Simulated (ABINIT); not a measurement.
# Ba2H3I (P-3m1): RPA correlation energy against the basis, part 2 of 2

Wanted: RPA correlation energy of Ba2H3I (P-3m1), with cost.

ABINIT 10.8.3.22 (patched build); LDA and many-body steps on it, plane waves.

So far. Step 2 (Empty states on the mesh, 3×3×1 mesh, 490 bands): On this mesh the gap is 2.309 eV. Step 3 (RPA energy: 3×3×1 mesh, 85 bands, screening to 43.5 eV): Local fields lower ε∞ by 12 %. On a Γ-centred mesh this coarse the value itself is usually too large, while a short band sum pulls it down.

## (5) RPA energy: 3×3×1 mesh, 295 bands, screening to 108.8 eV

Level of this step: RPA screening on LDA, plane waves, norm-conserving pseudopotentials (ABINIT).

run.abi reads:

```
acell 3*1.0 Angstrom
rprim 
  4.536403231722 0.000000000020 0.000000000000
  -2.268201615878 3.928640440471 0.000000000000
  0.000000000000 0.000000000000 8.119554120000
ntypat 3
znucl 56 1 53
natom 6
typat 1 1 2 2 2 3
xred 
  0.666666666667 0.333333333333 0.684719380000
  0.333333333333 0.666666666667 0.315280620000
  0.666666666667 0.333333333333 0.356100520000
  0.333333333333 0.666666666667 0.643899480000
  0.000000000000 0.000000000000 0.500000000000
  0.000000000000 0.000000000000 0.000000000000
pp_dirpath "pseudos"
pseudos "Ba.upf, H.upf, I.upf"
ecut 31
ngkpt 3 3 1
nshiftk 1
shiftk 0 0 0
kptopt 1
chksymbreak 0
istwfk *1
occopt 1
irdwfk 1
optdriver 3
nband 295
ecuteps 4
inclvkb 2
awtr 1
symchi 1
gwcalctyp 1
nfreqre 0
nfreqim 8
gwrpacorr 1
indata_prefix "in"
outdata_prefix "out"
tmpdata_prefix "tmp"
```

Run with:

```sh
$ abinit run.abi > log
```

Numbers of over 12 decimals in the logs are rounded to 6 here.

Output:

```text
.Version 10.8.3.22 of ABINIT. v10.8.2 released Aug 2026.

 Symmetries : space group P-3 m 1 (#164); Bravais hP (primitive hexag.)
[... echo of the input left out ...]
== DATASET  1 ==================================================================
-   mpi_nproc: 1, omp_nthreads: -1 (-1 if OMP is not activated)

--- !DatasetInfo
iteration_state: {dtset: 1, }
dimensions: {natom: 6, nkpt: 3, mband: 295, nsppol: 1, nspinor: 1, nspden: 1, mpw: 8061, }
cutoff_energies: {ecut:  31.0, pawecutdg:  -1.0, }
[...]
[... chi0 elements left out ...]
  [... further frequencies ...]

 For q-point:  0.000010 0.000020 0.000030
  dielectric constant =   4.9597
  dielectric constant without local fields =   5.6648

  Average fulfillment of the sum rule on Im[epsilon] for q-point    1 :     99.18  [%]
[... wings left out ...]
  q-point number  2        q = ( 0.333333, 0.000000, 0.000000) [r.l.u.]
--------------------------------------------------------------------------------
[... chi0 elements left out ...]
  [... further frequencies ...]

  Average fulfillment of the sum rule on Im[epsilon] for q-point    2 :    101.17  [%]

 [... 1 further q-points ...]
```

The job ended after 2.3 min (1 MPI rank of Arm Neoverse V2, shared host; peak memory 0.69 GiB).

This step gave:

```
ε∞ with local fields, on this mesh, along the program's q direction : 4.960
the same without local fields                                       : 5.665
plasma frequency                                                    : 16.91 eV
plane waves in the screening matrix                                 : 373
RPA correlation energy                                              : -31.93 eV
```

## (6) RPA energy: 3×3×1 mesh, 446 bands, screening to 144.2 eV

run.abi, as its differences from that of step 5:

```diff
@@ -28,4 +28,4 @@
 optdriver 3
-nband 295
-ecuteps 4
+nband 446
+ecuteps 5.3
 inclvkb 2
```

Run with:

```sh
$ abinit run.abi > log
```

Output:

```text
.Version 10.8.3.22 of ABINIT. v10.8.2 released Aug 2026.

 Symmetries : space group P-3 m 1 (#164); Bravais hP (primitive hexag.)
[... echo of the input left out ...]
== DATASET  1 ==================================================================
-   mpi_nproc: 1, omp_nthreads: -1 (-1 if OMP is not activated)

--- !DatasetInfo
iteration_state: {dtset: 1, }
dimensions: {natom: 6, nkpt: 3, mband: 446, nsppol: 1, nspinor: 1, nspden: 1, mpw: 8061, }
cutoff_energies: {ecut:  31.0, pawecutdg:  -1.0, }
[...]
[... chi0 elements left out ...]
  [... further frequencies ...]

 For q-point:  0.000010 0.000020 0.000030
  dielectric constant =   4.9586
  dielectric constant without local fields =   5.6650

  Average fulfillment of the sum rule on Im[epsilon] for q-point    1 :    101.94  [%]
[... wings left out ...]
  q-point number  2        q = ( 0.333333, 0.000000, 0.000000) [r.l.u.]
--------------------------------------------------------------------------------
[... chi0 elements left out ...]
  [... further frequencies ...]

  Average fulfillment of the sum rule on Im[epsilon] for q-point    2 :    103.47  [%]

 [... 1 further q-points ...]
```

Wall time 5.8 min (1 MPI rank); peak memory 1.2 GiB.

This step gave:

* ε∞ with local fields, on this mesh, along the program's q direction: 4.959
* the same without local fields: 5.665
* plasma frequency: 16.91 eV
* plane waves in the screening matrix: 561
* RPA correlation energy: -34.76 eV

## (7) RPA energy: 3×3×1 mesh, 167 bands, screening to 136.1 eV, 4 frequencies

run.abi, as its differences from that of step 6:

```diff
@@ -28,4 +28,4 @@
 optdriver 3
-nband 446
-ecuteps 5.3
+nband 167
+ecuteps 5
 inclvkb 2
@@ -35,3 +35,3 @@
 nfreqre 0
-nfreqim 8
+nfreqim 4
 gwrpacorr 1
```

Run with:

```sh
$ abinit run.abi > log
```

Output:

```text
.Version 10.8.3.22 of ABINIT. v10.8.2 released Aug 2026.

 Symmetries : space group P-3 m 1 (#164); Bravais hP (primitive hexag.)
[... echo of the input left out ...]
== DATASET  1 ==================================================================
-   mpi_nproc: 1, omp_nthreads: -1 (-1 if OMP is not activated)

--- !DatasetInfo
iteration_state: {dtset: 1, }
dimensions: {natom: 6, nkpt: 3, mband: 167, nsppol: 1, nspinor: 1, nspden: 1, mpw: 8061, }
cutoff_energies: {ecut:  31.0, pawecutdg:  -1.0, }
[...]
[... chi0 elements left out ...]
  [... further frequencies ...]

 For q-point:  0.000010 0.000020 0.000030
  dielectric constant =   4.9557
  dielectric constant without local fields =   5.6641

  Average fulfillment of the sum rule on Im[epsilon] for q-point    1 :     91.72  [%]
[... wings left out ...]
  q-point number  2        q = ( 0.333333, 0.000000, 0.000000) [r.l.u.]
--------------------------------------------------------------------------------
[... chi0 elements left out ...]
  [... further frequencies ...]

  Average fulfillment of the sum rule on Im[epsilon] for q-point    2 :     95.11  [%]

 [... 1 further q-points ...]
```

It took 86 s on 1 MPI rank; peak memory 0.49 GiB.

This step gave:

```
ε∞ with local fields, on this mesh, along the program's q direction : 4.956
the same without local fields                                       : 5.664
plasma frequency                                                    : 16.91 eV
plane waves in the screening matrix                                 : 537
RPA correlation energy                                              : -29.20 eV
```

## (8) The rungs together

Times are wall times on 1 MPI rank of Arm Neoverse V2, shared host, good to a factor of about two.

```tsv
bands	cutoff (eV)	plane waves	frequencies	E_c (eV/atom)	time
85	43.5	99	8	-3.127	20 s
167	70.7	209	8	-4.436	50 s
295	108.8	373	8	-5.321	2.3 min
446	144.2	561	8	-5.793	5.8 min
167	136.1	537	4	-4.866	86 s
```

## (9) What came out

```
3×3×1 mesh, 85 bands, screening to 43.5 eV   : -3.127 eV/atom
3×3×1 mesh, 167 bands, screening to 70.7 eV  : -4.436 eV/atom
3×3×1 mesh, 295 bands, screening to 108.8 eV : -5.321 eV/atom
3×3×1 mesh, 446 bands, screening to 144.2 eV : -5.793 eV/atom
limit by the two highest rungs               : -6.69 eV/atom
```

In words: Rows off the diagonal of bands and cutoff are checks and stay out of the ladder. The energy is still falling: −0.472 eV/atom over the last rung. A line in cutoff^(−3/2) puts the limit near -6.69 eV/atom, 15 % beyond the top rung; the pair below gives -6.29, so the estimate is rough. The value holds the valence electrons of these pseudopotentials alone, on one mesh; differences between structures converge far faster than the total.

[Paths, hosts, dates, memory and timing lines, banners, echoed tables and standing remarks are left out of the program output.]

[Logs are printed without paths, hosts, clocks, repeated set-up lines and the standing remarks that a program may print on its own settings, such as how far it seeks lower states.]

[Runs of the session that timed out or met a known fault of the program may be left out.]

[Hosts, paths, dates, database ids (printed as entryN), source tags and the programs' standing remarks are cut or masked in the printed files.]

[G0W0 gaps are taken among the corrected bands and points alone; a level outside them can change the order at an edge.]

[Where the unnamed code stands beside ABINIT at settings called matched, ABINIT's density can come from a denser mesh and the files from another edition; pairs whose starting gaps differed by over 0.03 eV were left out, so agreement reads better than it is.]
